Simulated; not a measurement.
# Zn_C in CaZnC2O6 (R-3): charge-transition levels and formation energies

Wanted: the transition levels of a antisite in CaZnC2O6 (R-3), from a cell of 80 host atoms with 1 C taken out and 1 Zn put in.

Calculated with an electronic-structure code; place-levels on PBEsol runs: charge-transition levels and formation energies with image-charge correction and potential alignment at the atomic sites.

### 1. Set-up

The cell holds 80 atoms: 8 Ca, 9 Zn, 15 C and 48 O. Its edges and angles: a = 11.991 Å, b = 11.991 Å, c = 11.991 Å, α = 47.3°, β = 47.3°, γ = 47.3°. It derives from CaZnC2O6 (space group R-3). Nearest the centre at fractional (0.379, 0.379, 0.879): Zn13 at 0.00 Å, O57 at 1.29 Å, O35 at 1.29 Å, O6 at 1.29 Å, Zn32 at 3.03 Å, Zn52 at 3.03 Å, Zn2 at 3.03 Å, O58 at 3.07 Å.

The host's dielectric constants go in as inputs: (3.38, 3.38, 2.61) for the electrons alone, (10.54, 10.54, 8.61) with the ions, from a response run on this crystal (DFPT, PBEsol) at that run's own cell.

The cell's shortest repeat is 9.6 Å.

### 2. What was run first

Levels follow from differences of total energies between charge states, each relaxed by itself.

Each atom starts 0.05 Å or so off its site in a random direction: a symmetric start keeps its symmetry, and would miss off-centre moves and Jahn–Teller distortions. Forces are taken at one point at (¼, ¼, ¼). The cell holds 2 electrons more than the neutral one, with a uniform background that keeps it neutral on the whole.

The sampling was tested on the host first: at the k-points planned (1x1x1 shifted 0.25 0.25 0.25) its energy lies 0.005 eV an atom from the dense-mesh value, under the bound of 0.02 eV set for this test; that bounds the host's error, not the defect's.

One state's input; the others differ in charge, spin, start and seed, and in occupations where the table says so.

File qm2.relax/input.yaml:

```yaml
crystal:
  lattice:
    - [4.80970327, 2.77688344, 10.62710257]
    - [-4.80970327, 2.77688344, 10.62710257]
    - [0.0, -5.55376699, 10.62710255]
  atoms:
    - { symbol: Ca, position: [0.0, 0.0, 0.0] }
    - { symbol: Zn, position: [0.25, 0.25, 0.25] }
[... 2 atom lines left out ...]
    - { symbol: O, position: [0.36525568, 0.01819241, 0.25096024] }
    - { symbol: O, position: [0.25096024, 0.36525568, 0.01819241] }
[... 3 atom lines left out ...]
    - { symbol: O, position: [0.48180759, 0.24903976, 0.13474432] }
[... 2 atom lines left out ...]
    - { symbol: Zn, position: [0.37886208, 0.37886208, 0.87886208] }
[... 4 atom lines left out ...]
    - { symbol: O, position: [0.13474432, 0.48180759, 0.74903976] }
    - { symbol: O, position: [0.24903976, 0.13474432, 0.98180759] }
    - { symbol: O, position: [0.48180759, 0.24903976, 0.63474432] }
    - { symbol: Ca, position: [0.0, 0.5, 0.0] }
[... 2 atom lines left out ...]
    - { symbol: C, position: [0.12113792, 0.62113792, 0.12113792] }
[... 7 atom lines left out ...]
    - { symbol: Zn, position: [0.25, 0.75, 0.75] }
[... 2 atom lines left out ...]
    - { symbol: O, position: [0.36525568, 0.51819241, 0.75096024] }
[... 1 atom line left out ...]
    - { symbol: O, position: [0.01819241, 0.75096024, 0.86525568] }
[... 1 atom line left out ...]
    - { symbol: O, position: [0.24903976, 0.63474432, 0.98180759] }
[... 1 atom line left out ...]
    - { symbol: Ca, position: [0.5, 0.0, 0.0] }
[... 10 atom lines left out ...]
    - { symbol: Zn, position: [0.75, 0.25, 0.75] }
[... 3 atom lines left out ...]
    - { symbol: O, position: [0.75096024, 0.36525568, 0.51819241] }
    - { symbol: O, position: [0.51819241, 0.25096024, 0.86525568] }
    - { symbol: O, position: [0.63474432, 0.48180759, 0.74903976] }
[... 12 atom lines left out ...]
    - { symbol: Ca, position: [0.5, 0.5, 0.5] }
[... 8 atom lines left out ...]
    - { symbol: O, position: [0.98180759, 0.74903976, 0.63474432] }
  host:
    repeats: [2, 2, 2]
    atoms:
      - { symbol: Ca, position: [0.0, 0.0, 0.0] }
      - { symbol: Zn, position: [0.5, 0.5, 0.5] }
      # ... 8 more atoms of the perfect host
total_charge: -2
basis:
  ecutwfc: 420
  xc_grid: 2
hamiltonian:
  xc: pbesol
kpoints:
  mp_grid: { grid: [1, 1, 1], shift: [0.25, 0.25, 0.25] }
scf:
  occupations: { method: fixed }
  max_iter: 80
output:
  forces: true
  charged_corrections:
    epsilon: [3.38, 3.38, 2.61]
    static_epsilon: [10.54, 10.54, 8.61]
    defect_position: [0.378862, 0.378862, 0.878862]
relax:
  f_tol: 0.02
  max_steps: 80
  random_displacement: { amplitude: 0.05, seed: 1938 }
checkpoint:
  write: "../qm2.relax.run"
  compress: false
  write_wavefunctions: true
  write_every: 100000
```

Command:

```sh
$ dft run input.yaml --threads 4 --pin off --max-ram 7536MiB --backend cpu --events-out ev --progress --plain --runs-dir out
```

Defect states can disperse in a cell of this size, so the energy is taken again at a 2×2×2 shifted mesh, on the relaxed structure.

The run of this state that the levels use, under PBEsol:

File qm2.point/input.yaml:

```yaml
crystal:
  checkpoint: "../qm2.relax.run"
  host: checkpoint
total_charge: -2
basis:
  ecutwfc: 420
  xc_grid: 2
hamiltonian:
  xc: pbesol
kpoints:
  mp_grid: { grid: [2, 2, 2], shift: [0.5, 0.5, 0.5] }
scf:
  occupations: { method: fermi_dirac, width: 0.01 }
  max_iter: 80
output:
  forces: true
  eigenvalues: true
  charged_corrections:
    epsilon: [3.38, 3.38, 2.61]
    static_epsilon: [10.54, 10.54, 8.61]
    defect_position: [0.378862, 0.378862, 0.878862]
  eigenstates: { localisation: true }
  populations: true
  band_densities: [{ bands: [v1, v1] }, { bands: [c1, c1] }]
  write_density: true
  write_potential: true
  volumetric_format: npy
checkpoint:
  read: "../qm2.relax.run"
  write: "../qm2.point.run"
  compress: false
  write_wavefunctions: false
  write_every: 100000
```

Relaxations under PBEsol at one point at (¼, ¼, ¼); times on 4 threads of INTEL XEON PLATINUM 8581C at 2.30GHz (Emerald Rapids), shared host:

```
charge  moment (μB)  occupations        outcome  steps  largest displacement against the far atoms (Å)     time
    −2            0        fixed      converged     21                                            0.69  2.7 min
    −1            1        fixed      converged     14                                            0.56    4 min
     0            0        fixed  not converged      -                                               -     35 s
     0            0  fermi-dirac      converged     16                                            0.86  5.3 min
     0            2        fixed      converged     13                                            0.91  3.4 min
```

Single points under PBEsol at a 2×2×2 shifted mesh; times on 4 threads of INTEL XEON PLATINUM 8581C at 2.30GHz (Emerald Rapids), shared host:

```
charge  moment (μB)  occupations    outcome     time
    −2            0  fermi-dirac  converged     49 s
    −1            1  fermi-dirac  converged  1.9 min
     0            0  fermi-dirac  converged     93 s
     0            2  fermi-dirac  converged  1.8 min
```

Distances (Å) from Zn13 to the nearest atoms after relaxation with PBEsol:

```
charge  moment (μB)      1.      2.      3.      4.       5.       6.
    −2            0  O 1.89  O 1.89  O 1.89  O 2.59   O 2.59   O 2.60
    −1            1  O 1.77  O 1.77  O 1.81  O 2.86  Zn 2.99  Zn 3.02
     0            0  O 1.88  O 1.88  O 1.88  O 2.27   O 2.27   O 2.27
     0            2  O 1.89  O 1.89  O 1.89  O 2.23   O 2.23   O 2.23
```

### 3. Levels against the band edges, PBEsol

A charged cell interacts with its images and the background, and its potential has another zero than the host's. place-levels removes the first by a point-charge model, screened by the static dielectric constant since the ions have relaxed around the charge, and the second by comparing potentials at atoms far from the defect.

The host is a run of the defect-free crystal in the same cutoffs, grids and k-points, so that basis and sampling errors cancel in part in the differences. Its band edges come from a run of the primitive cell that searches the zone for them. Chemical potentials are energies per atom of C (diamond) and Zn (hcp), run with the same functional and cutoff. Carbon is taken as diamond, which semilocal functionals can put about 0.1 eV an atom over graphite.

File levels.point.yaml:

```yaml
host:
  run: host.point.run
  levels_from: { run: edges.point.run }
states: [qm2.point.run, qm1_M1.point.run, q0.point.run, q0_M2.point.run]
geometry_from:
  qm2.point.run: qm2.relax.run
  qm1_M1.point.run: qm1_M1.relax.run
  q0.point.run: q0.relax_smeared.run
  q0_M2.point.run: q0_M2.relax.run
  host.point.run: host.relax.run
chemical_potentials:
  C:
    energy: -246.667945
    dataset: <sha256 of the dataset>
  Zn:
    energy: -3280.903852
    dataset: "<sha256 of the dataset>"
epsilon: [3.38, 3.38, 2.61]
static_epsilon: [10.54, 10.54, 8.61]
vertical:
  - { from: qm2.point.run, to: qm2.point_neutral.run }
  - { from: qm1_M1.point.run, to: qm1_M1.point_neutral.run }
```

Command:

```sh
$ dft place-levels levels.point.yaml -- --threads 4 --pin off --max-ram 7536MiB
```

Numbers of over 12 decimals in the logs are rounded to 6 here.

Output:

```text
[... repeated set-up lines and file paths are left out, and long positions are rounded to six places ...]
(0/-1) 1.026 eV above the valence edge, 3.023 eV under the conduction edge
(-1/-2) 1.141 eV above the valence edge, 2.908 eV under the conduction edge
formation energy of charge 0: +5.164 eV with the Fermi level at the valence edge
formation energy of charge -1: +6.190 eV with the Fermi level at the valence edge
formation energy of charge -2: +7.331 eV with the Fermi level at the valence edge
vertical -2 to 0: no energy, since no alignment is typed
  the change from vertical[0].from (qm2.point.run) to vertical[0].to (qm2.point_neutral.run): by its potential at epsilon [3.38, 3.38, 2.61] it stands at 0.336 0.335 0.835, with an rms radius of about 4.2 Å (2.4 2.4 2.4 Å across the planes of the cell's [...]
vertical -1 to 0: no energy, since no alignment is typed
  the change from vertical[1].from (qm1_M1.point.run) to vertical[1].to (qm1_M1.point_neutral.run): by its spins about the atoms it stands at 0.372 0.366 0.854, with an rms radius of about 2.8 Å (1.5 1.7 1.5 Å across the planes of the cell's vectors); [...]
  edges by pbesol of host.levels_from (edges.point.run), its mesh sampled to repeats of 33.67 Å (the valence edge +0.018 eV and the conduction edge -0.038 eV from those of the host's own run), gap 4.049 eV; the host is sampled to repeats of 19.24 Å
  the defect's cells are sampled to repeats of 19.24 Å, like sampling
  charge 0: +0.000 eV for its dipole among its images, +0.029 omitted
  charge -1: -74517.6246 eV with its correction of +0.147 eV, at epsilon [10.54, 10.54, 8.61], aligned at sites: +0.0676 eV, mean over 38 atomic sites at or beyond 4.81 Å from the defect at [0.3789, 0.3789, 0.8789], with -0.004378 for the charge's moments and [...]
  charge -2: -74510.8835 eV with its correction of +0.249 eV, at epsilon [10.54, 10.54, 8.61], aligned at sites: +0.3056 eV, mean over 38 atomic sites at or beyond 4.81 Å from the defect at [0.3789, 0.3789, 0.8789], with +0.155152 for the charge's moments and [...]
  charge 0: states[2] (q0.point.run) stands 0.358 eV higher, with a moment of 0.00 μB against 2.00
  states[2] (q0.point.run): levels filled in part (TS 0.019 eV): its energy is of no whole electron's
  of states[3] (q0_M2.point.run): its displacements don't fall off away from the defect: farther atoms stand 0.083 Å off the host's places. [...]
  of states[1] (qm1_M1.point.run): it parts from the run at its places by a charge that spreads by about 1.7 Å along one vector (1.4 Å or more is wide), by the spins about the atoms, where the cell does not tell a trapped carrier from a band state. [...]
  of states[0] (qm2.point.run): it parts from the run at its places by a charge that spreads by about 2.4 Å along one vector (1.4 Å or more is wide), by its potential at epsilon [3.38, 3.38, 2.61], taken for that of held ions (one typed too small widens it), [...]
  of states[2] (q0.point.run): its displacements don't fall off away from the defect: farther atoms stand 0.078 Å off the host's places. [...]
  of vertical[0].from (qm2.point.run): its displacements don't fall off away from the defect: farther atoms stand 0.086 Å off the host's places. [...]
  vertical[0].to (qm2.point_neutral.run): levels filled in part (TS 0.011 eV): its energy is of no whole electron's
  of vertical[0].to (qm2.point_neutral.run): its displacements don't fall off away from the defect: farther atoms stand 0.086 Å off the host's places. [...]
  of vertical[1].from (qm1_M1.point.run): it parts from the run at its places by a charge that spreads by about 1.7 Å along one vector (1.4 Å or more is wide), by the spins about the atoms, where the cell does not tell a trapped carrier from a band state. [...]
  vertical[1].to (qm1_M1.point_neutral.run): levels filled in part (TS 0.014 eV): its energy is of no whole electron's
```

The job ended after 0.36 s (4 threads of INTEL XEON PLATINUM 8581C at 2.30GHz (Emerald Rapids), shared host).

Levels between the charges placed, in eV above the valence top:

```
        gap (eV)  (0/−1)  (−1/−2)
PBEsol      4.05    1.03     1.14
```

Corrections by state:

```
charge  moment (μB)  image terms and alignment (eV)  band filling (eV)                                 ε used  over the lowest of its charge, as the program ranks them, band filling apart (eV)
     0          2.0                           0.000                  -                                      -                                                                              0.000
    −1          1.0                           0.147                  -  principal values (8.61, 10.54, 10.54)                                                                              0.000
    −2          0.0                           0.249                  -  principal values (8.61, 10.54, 10.54)                                                                              0.000
     0          0.0                           0.000                  -                                      -                                                                              0.358
```

The charged structures listed were also run neutral, and place-levels reads from each pair, by the potential or the spins, how wide the charge is by which they differ; that can be the carrier of either run.

```
charge  rms radius (Å)  spread where it is widest against the cell (Å)  wide from (Å)  reading
    −1             2.8                                            1.70           1.40     wide
    −2             4.2                                            2.42           1.40     wide
```

The neutral runs of these pairs need not share the spin of the lowest neutral state, and very wide values only mean spread over the cell.

From the program's caveats on the states, each cut to its opening words:

- charge 0 (2 μB): its displacements don't fall off away from the defect: farther atoms stand 0.083 Å off the host's places
- charge −1 (1 μB): it parts from the run at its places by a charge that spreads by about 1.7 Å along one vector (1.4 Å or more is wide), by the spins about the atoms, where the [...]
- charge −2: it parts from the run at its places by a charge that spreads by about 2.4 Å along one vector (1.4 Å or more is wide), by its potential at epsilon [3.38, 3.38, [...]
- charge −2: its alignment with the host at atomic sites is doubtful: the mean over the far sites moves by +0.0592 eV from their farther parts to their nearer, more than [...]
- charge −2: the far atoms show a dipole or second moment of the defect's charge, for which the correction takes or leaves out 0.31 eV: further moments aren't read, and the [...]
- charge −2: its displacements don't fall off away from the defect: farther atoms stand 0.086 Å off the host's places
- charge 0: its displacements don't fall off away from the defect: farther atoms stand 0.078 Å off the host's places

Chemical potentials of the elements' reference phases, run alike. Formation energies (elemental references), with the Fermi level at the valence top and at the conduction bottom (gap 4.05 eV):

```
charge  at valence top (eV)  at conduction bottom (eV)  correction included (eV)
     0                 5.16                       5.16                      0.00
    −1                 6.19                       2.14                      0.15
    −2                 7.33                      -0.77                      0.25
```

| Fermi level (eV) | lowest formation energy (eV) |
| --- | --- |
| 0.00 | 5.16 |
| 0.37 | 5.16 |
| 0.74 | 5.16 |
| 1.10 | 5.09 |
| 1.47 | 4.39 |
| 1.84 | 3.65 |
| 2.21 | 2.91 |
| 2.58 | 2.17 |
| 2.95 | 1.44 |
| 3.31 | 0.70 |
| 3.68 | -0.03 |
| 4.05 | -0.77 |

### 4. Another choice

A choice is tested by changing it alone.

levels.try1.yaml is levels.point.yaml with these lines changed:

```diff
-epsilon: [3.38, 3.38, 2.61]
-static_epsilon: [10.54, 10.54, 8.61]
+epsilon: 500.0
+static_epsilon: 500.0
```

Command:

```sh
$ dft place-levels levels.try1.yaml -- --threads 4 --pin off --max-ram 7536MiB
```

Output:

```text
(0/-1) 0.899 eV above the valence edge, 3.151 eV under the conduction edge
(-1/-2) 1.083 eV above the valence edge, 2.966 eV under the conduction edge
formation energy of charge 0: +5.164 eV with the Fermi level at the valence edge
formation energy of charge -1: +6.062 eV with the Fermi level at the valence edge
formation energy of charge -2: +7.145 eV with the Fermi level at the valence edge
vertical -2 to 0: no energy, since no alignment is typed
vertical -1 to 0: no energy, since no alignment is typed
[...]
[... the lines on each state left out ...]
```

The job ended after 0.33 s (4 threads of Intel Xeon Platinum 8581C at 2.30GHz (Emerald Rapids), shared host).

The change: a very large dielectric constant, which removes the point-charge term and changes the alignment.

Levels in eV above the valence top; the changed ones are not the defect's:

```
           gap (eV)  (0/−1)  (−1/−2)
  changed      4.05    0.90     1.08
as set up      4.05    1.03     1.14
```

The largest shift is 0.13 eV.

### 5. Summary of results

```
gap of the host                                                             : 4.05 eV (PBEsol)
level (0/minus 1)                                                           : 1.03 eV above the valence top
level (minus 1/minus 2)                                                     : 1.14 eV above the valence top
lowest of the charges placed, just above the valence top (0.02 eV)          : 0
lowest of the charges placed, just below the conduction bottom (0.02 eV)    : −2
lowest formation energy at mid-gap of the charges run, elemental references : 3.28 eV
```

**Reading.** Of the charges placed (−2, −1 and 0), the lowest changes at 1.03 eV (0/−1) and 1.14 eV (−1/−2) above the valence top, in a gap of 4.05 eV. Charges above 0 and below −2 were not placed, so these runs say nothing of levels that involve them. States placed: 0 at 2 μB and 0 μB; −1 at 1 μB; −2 at 0 μB. Other spin states or structures, where not listed, weren't placed. At charge 0 the atom put in ends up to 0.9 Å from its starting place, so the name tells the start alone and the levels can join different sites. The program doubts the alignment of potentials for at least one state, a sign that the cell is small. Keep in mind: PBEsol makes the gap too small and tends to spread out bound carriers; where a gas molecule sets a chemical potential or the host's formation energy, its binding is uncorrected; force components of up to 0.11 eV/Å remain in a run at the final settings.

[Logs are printed without paths, hosts, clocks, repeated set-up lines and the standing remarks that a program may print on its own settings, such as how far it seeks lower states.]

[Hosts, paths, dates, database ids (printed as entryN), source tags and the programs' standing remarks are cut or masked in the printed files.]

[Where a table of states has a column of steps, it counts the stored structures, which are thinned; the runs took as many ionic steps or more.]

[A defect's name tells the site on which it was built; relaxed atoms can leave that site.]

[For some hosts the program warned that the k-mesh of the response run may be too coarse for force constants and the static dielectric constant; such warnings are not shown here.]
